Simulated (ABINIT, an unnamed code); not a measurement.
CsCaH3 (Pm-3m), treated twice.

```xyz
5
Lattice="4.6212 0.0000 0.0000 0.0000 4.6212 0.0000 0.0000 0.0000 4.6212" Properties=species:S:1:pos:R:3 pbc="T T T"
Cs    0.0000    0.0000    0.0000
Ca    2.3106    2.3106    2.3106
H     2.3106    0.0000    2.3106
H     0.0000    2.3106    2.3106
H     2.3106    2.3106    0.0000
```

The cell and positions are those that the Materials Project relaxed with its own functionals (PBE, PBE+U or r2SCAN), kept fixed. Spin-orbit coupling is left out unless a run names it.

The first (ABINIT, G0W0 on LDA, norm-conserving files, 2×2×2 mesh, 76 bands, screening to 114.3 eV, Godby-Needs plasmon pole) moved the gap on the mesh from 2.81 eV to 5.09 eV.

Q: What gap does the second give (unnamed code, G0W0 on LDA, norm-conserving files, 2×2×2 mesh, 76 bands, screening to 114.29 eV, Godby-Needs plasmon pole)?

5.07 eV, that is −0.02 eV from the first. The unnamed code solves the quasiparticle equation, where the first program linearises it; linearised, the unnamed code gives 5.097 eV. The starting gaps are 2.810 eV and 2.787 eV, so the corrections differ by +0.007 eV. No run here separates the causes.

In the G0W0 run levels were corrected at 2 k points alone, so a gap called «on the mesh» is the least over those, and an edge elsewhere would be missed.

The 2×2×2 mesh is coarse for this cell (its supercell is 9 Å along the shortest edge). The RPA ε∞ on it, from the LDA start, is 4.38; such meshes misread the long-range screening, most where the gap is narrow.

Measured cost of this study's runs, whether or not they are used above (LDA, CsCaH3, 5 atoms), all on 1 thread of Arm Neoverse V2, shared host:

| program | run | k-mesh | cutoff | bands | empty bands | screening cutoff | frequencies | wall time |
| --- | --- | --- | --- | --- | --- | --- | --- | --- |
| unnamed code | G0W0 | 2×2×2 | 843.5 eV | – | 65 | 114.3 eV | plasmon pole | 7.3 s |

Each time is that of one step. Some steps read the files of earlier runs, which need not all be listed here.

[Paths, hosts, dates, memory and timing lines, banners, echoed tables and standing remarks are left out of the program output.]

[Logs are printed without paths, hosts, clocks, repeated set-up lines and the standing remarks that a program may print on its own settings, such as how far it seeks lower states.]

[Runs of the session that timed out or met a known fault of the program may be left out.]

[Hosts, paths, dates, database ids (printed as entryN), source tags and the programs' standing remarks are cut or masked in the printed files.]

[G0W0 gaps are taken among the corrected bands and points alone; a level outside them can change the order at an edge.]

[Where the unnamed code stands beside ABINIT at settings called matched, ABINIT's density can come from a denser mesh and the files from another edition; pairs whose starting gaps differed by over 0.03 eV were left out, so agreement reads better than it is.]
